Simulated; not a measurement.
# The antisite Sn_Ba in BaSnF6 (R-3) at charge 0, part 2 of 2

One charge state (0) of a antisite in BaSnF6 (R-3), run in a cell of 64 host atoms with 1 Ba taken out and 1 Sn put in.

Plane-wave PAW DFT, PBEsol and LDA; relaxation and single points of a defect supercell.

So far: Set-up; Relaxing the atoms, PBEsol.

### Step 3. Levels and charges at this geometry

Level of this step: plane-wave PAW DFT, PBEsol; single point of a neutral defect supercell on the structure relaxed with PBEsol.

The relaxed structure is kept and the sampling changed to a 2×2×2 shifted mesh. This run also reports how far each state near the gap is spread.

The sampling is now a 2×2×2 shifted mesh.

File q0.point/input.yaml:

```yaml
crystal:
  checkpoint: "../q0.relax.run"
  host: checkpoint
basis:
  ecutwfc: 420
  xc_grid: 2
hamiltonian:
  xc: pbesol
kpoints:
  mp_grid: { grid: [2, 2, 2], shift: [0.5, 0.5, 0.5] }
scf:
  occupations: { method: fermi_dirac, width: 0.01 }
  max_iter: 60
output:
  forces: true
  eigenvalues: true
  charged_corrections:
    epsilon: [2.44, 2.44, 2.55]
    static_epsilon: [10.54, 10.54, 10.08]
    defect_position: [0.5, 0.5, 0.5]
  eigenstates: { localisation: true }
  populations: true
  band_densities: [{ bands: [v1, v1] }, { bands: [c1, c1] }]
  write_density: true
  write_potential: true
  volumetric_format: npy
checkpoint:
  read: "../q0.relax.run"
  write: "../q0.point.run"
  compress: false
  write_wavefunctions: false
  write_every: 100000
```

The run is started by

```console
dft run input.yaml --threads 4 --pin off --max-ram 7536MiB --backend cpu --events-out ev --progress --plain --runs-dir out
```

Numbers of over 12 decimals in the logs are rounded to 6 here.

The log of the run:

```text
[...]
crystal.checkpoint: the structure is that of <dir>, a `relax` run, at its step 8: its result, under pbesol at a charge of 0 e; 64 atoms read, 0 with a starting moment; crystal.structure_sha256 for this input is
[...]
Crystal: 64 atoms, lattice volume = 935.830 Å³
Basis set: ecut = 420 eV, 18341 PW (Γ), exchange–correlation on 144×144×144 points (8 copies of the dense FFT grid, shifted against one another)
Bands: 330, of which v1, the nominal top of the filled ones, is band 266 counted from 1 (265 counted from 0)
Symmetry: 1 space group operations
[...]
k-points: 4 of 8 (time reversal used)
[...]
Stability of the state it starts from, as read at its close in the unpolarized treatment: not read negative (Ritz values of 1 − χ₀K, real part plus size of imaginary part, from 1.1 to 1.4, by its mixing steps under no symmetry)
[...]
iter 1 solved again at ethr=5.52e-8 eV; its pass at ethr=3.10e-3 eV (dr2=2.93e-4 eV) is discarded
[...]
SCF iter   4: F=-133065.185934 eV  HF=-133065.185934 eV  |F-HF|=8.09e-9  |Δ(HF+E_count)|=   4.51e-9  Δρ=1.48e-6  dr2=1.69e-8  ethr=1.88e-11  ⟨swp⟩=14.0  Hψ=10070  notcnv=0
SCF 1 converged in 4 iterations: F = -133065.185934 eV  dr2 = 1.69e-8
[...]
SCF converged after 4 iterations
Free energy (F): -133065.185934 eV
[...]
Internal energy: -133065.185934 eV  (E = F + TS)
E sigma→0 (E₀):  -133065.185934 eV
Fermi energy:    6.428151 eV
[...]
--- Forces (eV/Å), atoms counted from 1 ---
  atom   1  Ba     0.00015863    -0.00334218    -0.00273611
  atom   2  Sn    -0.00217547     0.00219973    -0.00917530
  [... 2 atoms left out ...]
  atom   5  F      0.00035828    -0.00208848     0.00773918
  [... 9 atoms left out ...]
  atom  15  F     -0.00137583    -0.00067000     0.00228844
  [... 5 atoms left out ...]
  atom  21  F      0.00181413    -0.00138419    -0.00123252
  [... 6 atoms left out ...]
  atom  28  F      0.00164979     0.00121388    -0.00372954
  [... 9 atoms left out ...]
  atom  38  F     -0.00153966    -0.00270835    -0.00120113
  [... 9 atoms left out ...]
  atom  48  F     -0.00561572     0.00557530    -0.00214706
  [... 2 atoms left out ...]
  atom  51  F      0.00130919    -0.00145151    -0.00303178
  [... 5 atoms left out ...]
  atom  57  Sn     0.00693032    -0.00347218     0.00860839
  [... 1 atom left out ...]
  atom  59  F      0.00128172    -0.00188270    -0.01021900
  atom  60  F      0.00075840    -0.00207465    -0.00201581
  [... 4 atoms left out ...]
  max |Σ_I F_I| component: 1.85e-5 eV/Å
--- Band table (eV) ---
[...]
[... further k-points left out ...]
--- Löwdin populations: 64 sites ---
  site symbol       q [e]
     0     Ba      8.1794
     1     Sn     12.0442
  [... 2 atoms left out ...]
     4      F      7.5071
  [... 9 atoms left out ...]
    14      F      7.5034
  [... 5 atoms left out ...]
    20      F      7.5412
  [... 6 atoms left out ...]
    27      F      7.5385
  [... 9 atoms left out ...]
    37      F      7.5126
  [... 9 atoms left out ...]
    47      F      7.4938
  [... 2 atoms left out ...]
    50      F      7.5394
  [... 5 atoms left out ...]
    56     Sn     12.7778
  [... 1 atom left out ...]
    58      F      7.5240
    59      F      7.5405
  [... 4 atoms left out ...]
  spilling = 0.005226 (of n_electrons = 532.000000)
--- Band densities, each state counted as filled ---
  window                                       electrons  max residual (eV)  cut levels
  bands: [v1, v1]                               2.000000             3.0e-9           0
  bands: [c1, c1]                               2.000000             2.4e-4           0
```

It took 1.8 min on 4 threads of Arm Neoverse V1, shared host; peak memory 5.1 GiB.

Reading the cycles: dr2 is the Hartree energy of the density residual (eV), the measure of convergence; HF is the Harris–Foulkes estimate of the energy, which meets the free energy F at convergence.

Under PBEsol at a 2×2×2 shifted mesh the largest force component on this structure is 0.01 eV/Å.

States next to the filling edge at the first k-point, on the run's own zero (eigenstates.tsv). The participation number counts the atoms that a state is spread over, of 64; bands count from 0.

```
spin  band  energy (eV)  occupation  participation  largest share on  share
both   260        3.104        2.00           19.1               F56   0.11
both   261        3.139        2.00           24.6               F28   0.08
both   262        3.153        2.00           12.5               F51   0.17
both   263        3.179        2.00           17.3               F21   0.14
both   264        3.245        2.00           10.4               F21   0.23
both   265        4.088        2.00            4.9              Sn57   0.42
both   266        8.875        0.00           34.6              Sn42   0.08
both   267        9.092        0.00           30.3              Sn57   0.09
both   268        9.111        0.00           32.8              Sn34   0.08
both   269        9.370        0.00           39.6              Sn57   0.06
both   270        9.434        0.00           35.7              Sn58   0.08
```

Under PBEsol at the first k-point of a 2×2×2 shifted mesh, the highest filled state is spread over 5 of 64 atoms, and the lowest empty one, 4.79 eV above it, is spread over 35 of 64 atoms.

Löwdin populations of the atoms near the centre, and their excess over far atoms of the same element, which can also hold differences between inequivalent host sites (the log counts sites from 0):

```
atom  distance from the centre (Å)  electrons  excess
Sn57                          0.53     12.778       -
 F15                          2.63      7.503  -0.064
  F5                          2.68      7.507  -0.060
 F38                          2.69      7.513  -0.055
 F59                          2.76      7.524  -0.043
 F48                          2.77      7.494  -0.074
 F28                          2.83      7.538  -0.029
 F51                          2.85      7.539  -0.028
```

Smooth density of the highest filled band in the ac plane at fractional y = 0.500, through the centre, with atoms of Ba and Sn within 0.45 Å of it.

Ten even steps from '0' (0.00 Å⁻³) to '9' (0.18 Å⁻³), each cell a mean:
```
0000000000000000000000000000
0000000000000000000000000000
0000000000000000000000000000
0000000000000000000000000000
0000000000000000000000000000
0000000000000000000000000000
0000000000000000000000000000
0000000000000000000000000000
0000000000000122210000000000
0000000000013666531000000000
0000000000036712651000000000
0000000000148702751000000000
0000000000137999730000000000
0000000000024675310000000000
0000000000001221000000000000
0000000000000000000000000000
0000000000000000000000000000
0000000000000000000000000000
0000000000000000000000000000
0000000000000000000000000000
0000000000000000000000000000
0000000000000000000000000000
0000000000000000000000000000
0000000000000000000000000000
```
Columns run along a (9.9 Å), rows up along c (9.9 Å). Atoms in or near the plane, at fractional coordinates: Ba at (0.00, 0.00), Ba at (0.00, 0.50), Ba at (0.50, 0.01), Sn at (0.51, 0.52).

Smooth density of the lowest empty band in the ac plane at fractional y = 0.500, through the centre, with atoms of Ba and Sn within 0.45 Å of it.

Ten even steps from '0' (0.01 × 1e-2 Å⁻³) to '9' (1.38 × 1e-2 Å⁻³), each cell a mean:
```
0000000000000000000111000001
0000000000000000000010000000
0000000000000000000000000000
0000000000000000000000000000
0000000000000000100000000010
1000000000000001100000001221
1000000000011111100000002332
0000000000011122211000001221
0000000000012233432100001110
0000000000123323554210000000
0000000000245322464210000000
0000000001368433453110000000
0000000001369866642100000000
0000000001257986421000000000
0000000000123443110000000000
0000000000011111000000000000
0000000000000000000000000000
0000000000000000100000000111
0000000000111000000000001211
0000000000111000000000001110
0000000000000000000000000000
0000000000000000000000000000
0000000000000000000000000000
0000000000000000000111100000
```
Columns run along a (9.9 Å), rows up along c (9.9 Å). Atoms in or near the plane, at fractional coordinates: Ba at (0.00, 0.00), Ba at (0.00, 0.50), Ba at (0.50, 0.01), Sn at (0.51, 0.52).

Valence density in the ac plane at fractional y = 0.500, through the centre, with atoms of Ba and Sn within 0.45 Å of it. It is the smooth field of the valence electrons, not physical close to the nuclei.

Ten steps, logarithmic in the rise over the least value, from '0' (0.0 e/Å³) to '9' (5.7 e/Å³), each cell a mean:
```
5664111111356666641011013566
6642111111246666421011002466
4321111100123443210000001244
1122210000001111222100000112
1234320000111002344210012211
1244420001222113454310123321
1233210012332112444200134431
1111100012332112332100123321
3321000001222233321000011122
6543100110123577531001101245
6664211110125799742111112466
4665211100135899742111012565
5664211100124677531111013566
6653111100012343211110002466
4421111000001111111000001244
1122210000000000122100001112
1234320001121001344210012221
1244421012432112454210134431
1233310023543112343200134431
1122100013432111221000123321
3321000012222333210000011122
6543100011124566531000101245
6664200111246666642001112466
4665200101356546642001113565
```
Columns run along a (9.9 Å), rows up along c (9.9 Å). Atoms in or near the plane, at fractional coordinates: Ba at (0.00, 0.00), Ba at (0.00, 0.50), Ba at (0.50, 0.01), Sn at (0.51, 0.52).

### Step 4. Single point on the relaxed structure, LDA

LDA on the same structure is run to see how far the result rests on the functional, though not on the errors that semilocal functionals share; the sampling changes too, to one point at (¼, ¼, ¼), so differences hold both changes. This run also reports how far each state near the gap is spread.

The sampling is now one point at (¼, ¼, ¼).

q0.lda/input.yaml, as its differences from q0.point/input.yaml of step 3:

```diff
@@ -7,5 +7,5 @@
 hamiltonian:
-  xc: pbesol
+  xc: lda
 kpoints:
-  mp_grid: { grid: [2, 2, 2], shift: [0.5, 0.5, 0.5] }
+  mp_grid: { grid: [1, 1, 1], shift: [0.25, 0.25, 0.25] }
 scf:
@@ -27,4 +27,3 @@
 checkpoint:
-  read: "../q0.relax.run"
-  write: "../q0.point.run"
+  write: "../q0.lda.run"
   compress: false
```

The log of the run:

```text
[...]
Crystal: 64 atoms, lattice volume = 935.830 Å³
Basis set: ecut = 420 eV, 18341 PW (Γ), exchange–correlation on 144×144×144 points (8 copies of the dense FFT grid, shifted against one another)
Bands: 330, of which v1, the nominal top of the filled ones, is band 266 counted from 1 (265 counted from 0)
Symmetry: 1 space group operations
[...]
k-points: 1
[...]
SCF iter   1: F=—  HF=-131531.829391 eV  |F-HF|=—  |Δ(HF+E_count)|=         —  Δρ=1.98e-2  dr2=2.62e0  ethr=1.77e-3  ⟨swp⟩=7.0  Hψ=1518  notcnv=0  defer=34
[...]
SCF iter   9: F=-131531.051879 eV  HF=-131531.051879 eV  |F-HF|=8.73e-9  |Δ(HF+E_count)|=   5.38e-8  Δρ=1.47e-6  dr2=2.14e-8  ethr=1.88e-11  ⟨swp⟩=22.0  Hψ=3200  notcnv=0
SCF 1 converged in 9 iterations: F = -131531.051879 eV  dr2 = 2.14e-8
[...]
SCF converged after 9 iterations
Free energy (F): -131531.051879 eV
[...]
atom  60  F     -0.08369897    -0.12165114     0.11363909
[...]
max |Σ_I F_I| component: 6.15e-5 eV/Å
--- Band table (eV) ---
[...]
--- Löwdin populations: 64 sites ---
  site symbol       q [e]
     0     Ba      8.1859
     1     Sn     12.0742
[...]
4      F      7.4988
[...]
14      F      7.4945
[...]
20      F      7.5334
[...]
27      F      7.5304
[...]
37      F      7.5038
  [... 9 atoms left out ...]
    47      F      7.4849
  [... 2 atoms left out ...]
    50      F      7.5314
  [... 5 atoms left out ...]
    56     Sn     12.7935
  [... 1 atom left out ...]
    58      F      7.5158
    59      F      7.5325
  [... 4 atoms left out ...]
  spilling = 0.005371 (of n_electrons = 532.000000)
--- Band densities, each state counted as filled ---
  window                                       electrons  max residual (eV)  cut levels
  bands: [v1, v1]                               2.000000             1.5e-9           0
  bands: [c1, c1]                               2.000000             1.7e-4           0
[key lines of the parts left out:]
Fermi energy:    6.095539 eV
```

Elapsed: 32 s, on 4 threads; peak memory 1.8 GiB.

Under LDA at one point at (¼, ¼, ¼) the largest force component on this structure is 0.21 eV/Å, so it isn't at rest in these settings.

Under LDA at one point at (¼, ¼, ¼), the highest filled state is spread over 5 of 64 atoms, and the lowest empty one, 4.70 eV above it, is spread over 36 of 64 atoms.

Smooth density of the highest filled band in the ac plane at fractional y = 0.500, through the centre, with atoms of Ba and Sn within 0.45 Å of it.

Ten even steps from '_' (0.00 Å⁻³) to '@' (0.18 Å⁻³), each cell a mean:
```
________________________________________________________
________________________________________________________
________________________________________________________
________________________________________________________
________________________________________________________
________________________________________________________
________________________________________________________
________________________________________________________
__________________________..::::....____________________
______________________..--******++--..__________________
______________________--**##..::**++..__________________
____________________..==%%##__::##++..__________________
____________________..--##@@@@@@##--____________________
______________________::==**##++--..____________________
________________________..::::..________________________
________________________________________________________
________________________________________________________
________________________________________________________
________________________________________________________
________________________________________________________
________________________________________________________
________________________________________________________
________________________________________________________
________________________________________________________
```
Columns run along a (9.9 Å), rows up along c (9.9 Å). Atoms in or near the plane, at fractional coordinates: Ba at (0.00, 0.00), Ba at (0.00, 0.50), Ba at (0.50, 0.01), Sn at (0.51, 0.52).

### Step 5. A variation

The first relaxation is repeated from another random start, with a change in its input.

File q0.try0/input.yaml:

```yaml
crystal:
  lattice:
    - [3.71051528, 2.14226698, 2.45272063]
    - [-3.71051528, 2.14226698, 2.45272063]
    - [0.0, -4.28453401, 2.45272058]
  atoms:
    - { symbol: Ba, position: [0.0, 0.0, 0.0] }
    - { symbol: Sn, position: [0.5, 0.5, 0.5] }
    - { symbol: F, position: [0.25862019, 0.17021854, 0.56854978] }
    - { symbol: F, position: [0.56854978, 0.25862019, 0.17021854] }
    - { symbol: F, position: [0.82978146, 0.43145022, 0.74137981] }
    - { symbol: F, position: [0.43145022, 0.74137981, 0.82978146] }
    - { symbol: F, position: [0.74137981, 0.82978146, 0.43145022] }
    - { symbol: F, position: [0.17021854, 0.56854978, 0.25862019] }
  supercell: [2, 2, 2]
  defects: [{ substitution: { at: 56, symbol: Sn } }]
basis:
  ecutwfc: 420
  xc_grid: 2
hamiltonian:
  xc: pbesol
kpoints:
  mp_grid: { grid: [1, 1, 1], shift: [0.25, 0.25, 0.25] }
scf:
  occupations: { method: gaussian, width: 0.2 }
  max_iter: 60
output:
  forces: true
  charged_corrections:
    epsilon: [2.44, 2.44, 2.55]
    static_epsilon: [10.54, 10.54, 10.08]
    defect_position: [0.5, 0.5, 0.5]
relax:
  f_tol: 0.02
  max_steps: 40
  random_displacement: { amplitude: 0.05, seed: 9309 }
```

The log of the run:

```text
[...]
Crystal: 64 atoms, lattice volume = 935.830 Å³
Basis set: ecut = 420 eV, 18341 PW (Γ), exchange–correlation on 144×144×144 points (8 copies of the dense FFT grid, shifted against one another)
Bands: 330, of which v1, the nominal top of the filled ones, is band 266 counted from 1 (265 counted from 0)
Symmetry: 1 space group operations
k-points: 1
[...]
SCF iter   1: F=—  HF=-133064.443614 eV  |F-HF|=—  |Δ(HF+E_count)|=         —  Δρ=1.39e-2  dr2=1.17e0  ethr=1.77e-3  ⟨swp⟩=9.0  Hψ=1602  notcnv=0  defer=4
[...]
SCF iter   6: F=-133064.083935 eV  HF=-133064.083929 eV  |F-HF|=5.99e-6  |Δ(HF+E_count)|=   4.34e-5  Δρ=2.54e-5  dr2=5.77e-6  ethr=1.88e-9  ⟨swp⟩=5.0  Hψ=1166  notcnv=0
SCF 1 converged in 6 iterations: F = -133064.083935 eV  dr2 = 5.77e-6
[...]
relax step   1: F+E_penalty+E_count = -133064.08393501 eV  Δ(F+E_penalty+E_count) = +0.000e0 eV  max|allowed force component| = 2.219e0 eV/Å  Δτ_max = 0.0000 Å  (6 SCF iters, dr2 threshold 1.00e-5 eV, accepted)
[...]
relax step   2: F+E_penalty+E_count = -133064.65162821 eV  Δ(F+E_penalty+E_count) = -5.677e-1 eV  max|allowed force component| = 9.970e-1 eV/Å  Δτ_max = 0.1903 Å  (7 SCF iters, dr2 threshold 1.00e-4 eV, accepted)
[...]
relax step   5: F+E_penalty+E_count = -133065.10672024 eV  Δ(F+E_penalty+E_count) = -3.091e-2 eV  max|allowed force component| = 2.768e-1 eV/Å  Δτ_max = 0.1083 Å  (7 SCF iters, dr2 threshold 2.18e-6 eV, accepted)
[...]
atom  21  F      0.00603353    -0.00242022    -0.00081956
  [... 6 atoms left out ...]
  atom  28  F      0.00605147    -0.00108794    -0.01103791
  [... 9 atoms left out ...]
  atom  38  F     -0.00743957    -0.00670974     0.00495968
  [... 9 atoms left out ...]
  atom  48  F     -0.00088680     0.00311531    -0.00854070
  [... 2 atoms left out ...]
  atom  51  F      0.00150468    -0.00146790    -0.00177580
  [... 5 atoms left out ...]
  atom  57  Sn    -0.00561006    -0.00342503     0.00073565
  [... 1 atom left out ...]
  atom  59  F     -0.00078663    -0.00851164    -0.01268665
  atom  60  F      0.00344731     0.00109151    -0.00484932
  [... 3 atoms left out ...]
  atom  64  F     -0.00847205     0.00322272    -0.01164348
  max |Σ_I F_I| component: 1.17e-4 eV/Å
--- Band table (eV) ---
[...]
--- Relaxed structure (10 steps of the walk, 10 accepted, 0 SCFs on fresh bases) ---
  F+E_penalty+E_count = -133065.18164470 eV   max|allowed force component| = 1.268e-2 eV/Å
  atoms:
    - { symbol: Ba, position: [-0.001899, -0.001426, 0.002064] }
    - { symbol: Sn, position: [0.253732, 0.251423, 0.251349] }
[...]
- { symbol: F, position: [0.367320, 0.412695, 0.710317] }
[...]
- { symbol: F, position: [0.416448, 0.721778, 0.368697] }
[...]
- { symbol: F, position: [0.303989, 0.627624, 0.591445] }
[...]
- { symbol: F, position: [0.722757, 0.368587, 0.417425] }
    [... 9 atoms left out ...]
    - { symbol: F, position: [0.581208, 0.295359, 0.631098] }
    [... 2 atoms left out ...]
    - { symbol: F, position: [0.631319, 0.582372, 0.275603] }
    [... 5 atoms left out ...]
    - { symbol: Sn, position: [0.476515, 0.483661, 0.541280] }
    [... 1 atom left out ...]
    - { symbol: F, position: [0.617280, 0.580739, 0.761713] }
    - { symbol: F, position: [0.794290, 0.634834, 0.581246] }
    [... 3 atoms left out ...]
    - { symbol: F, position: [0.587102, 0.793508, 0.627587] }
[key lines of the parts left out:]
SCF converged after 3 iterations
Free energy (F): -133065.181645 eV
Fermi energy:    6.480224 eV
```

Elapsed: 2.6 min, on 4 threads; peak memory 1.9 GiB; 10 min of CPU time.

What was changed: wide smearing. The energy moves by 0.1 meV alone, so this change doesn't matter here.

### Step 6. Outcome

| Property | Result |
| --- | --- |
| charge | 0 |
| total moment | none, the run has no spin polarisation |
| energy gained in the first finished relaxation of this state as set up | 0.95 eV, from the randomly displaced start |
| largest displacement from the ideal sites (PBEsol) | 0.53 Å |
| neighbours of Sn57 (PBEsol) | F 2.24, F 2.40, F 2.43, F 2.47, F 2.61, F 2.94 Å |
| move of Sn57 off its site | 0.53 Å |
| highest filled state at the first k-point (PBEsol, 2×2×2 shifted mesh) | spread over 5 of 64 atoms |
| lowest empty state at the first k-point (PBEsol, 2×2×2 shifted mesh) | 4.79 eV above it, spread over 35 of 64 atoms |
| highest filled state at the first k-point (LDA, one point at (¼, ¼, ¼)) | spread over 5 of 64 atoms |
| lowest empty state at the first k-point (LDA, one point at (¼, ¼, ¼)) | 4.70 eV above it, spread over 36 of 64 atoms |

In words: At charge 0 the cell relaxes by 0.95 eV from its start (a figure that depends in part on that start) in its first finished relaxation; after the last one (PBEsol) atoms stand up to 0.53 Å from the ideal sites; at the first k-point (PBEsol, 2×2×2 shifted mesh) the highest filled state is spread over 5 of 64 atoms and the lowest empty one lies 4.79 eV above it. The energy fell by 0.953 eV from the randomly displaced start; against the sites as typed, Sn57 ends farthest off, by 0.53 Å, once the mean shift is taken out. Limits (PBEsol results): PBEsol makes the gap too small and tends to spread out bound carriers; spin–orbit coupling, which can matter with heavy atoms, is left out.

[Logs are printed without paths, hosts, clocks, repeated set-up lines and the standing remarks that a program may print on its own settings, such as how far it seeks lower states.]

[Hosts, paths, dates, database ids (printed as entryN), source tags and the programs' standing remarks are cut or masked in the printed files.]

[A defect's name tells the site on which it was built; relaxed atoms can leave that site.]

[For some hosts the program warned that the k-mesh of the response run may be too coarse for force constants and the static dielectric constant; such warnings are not shown here.]
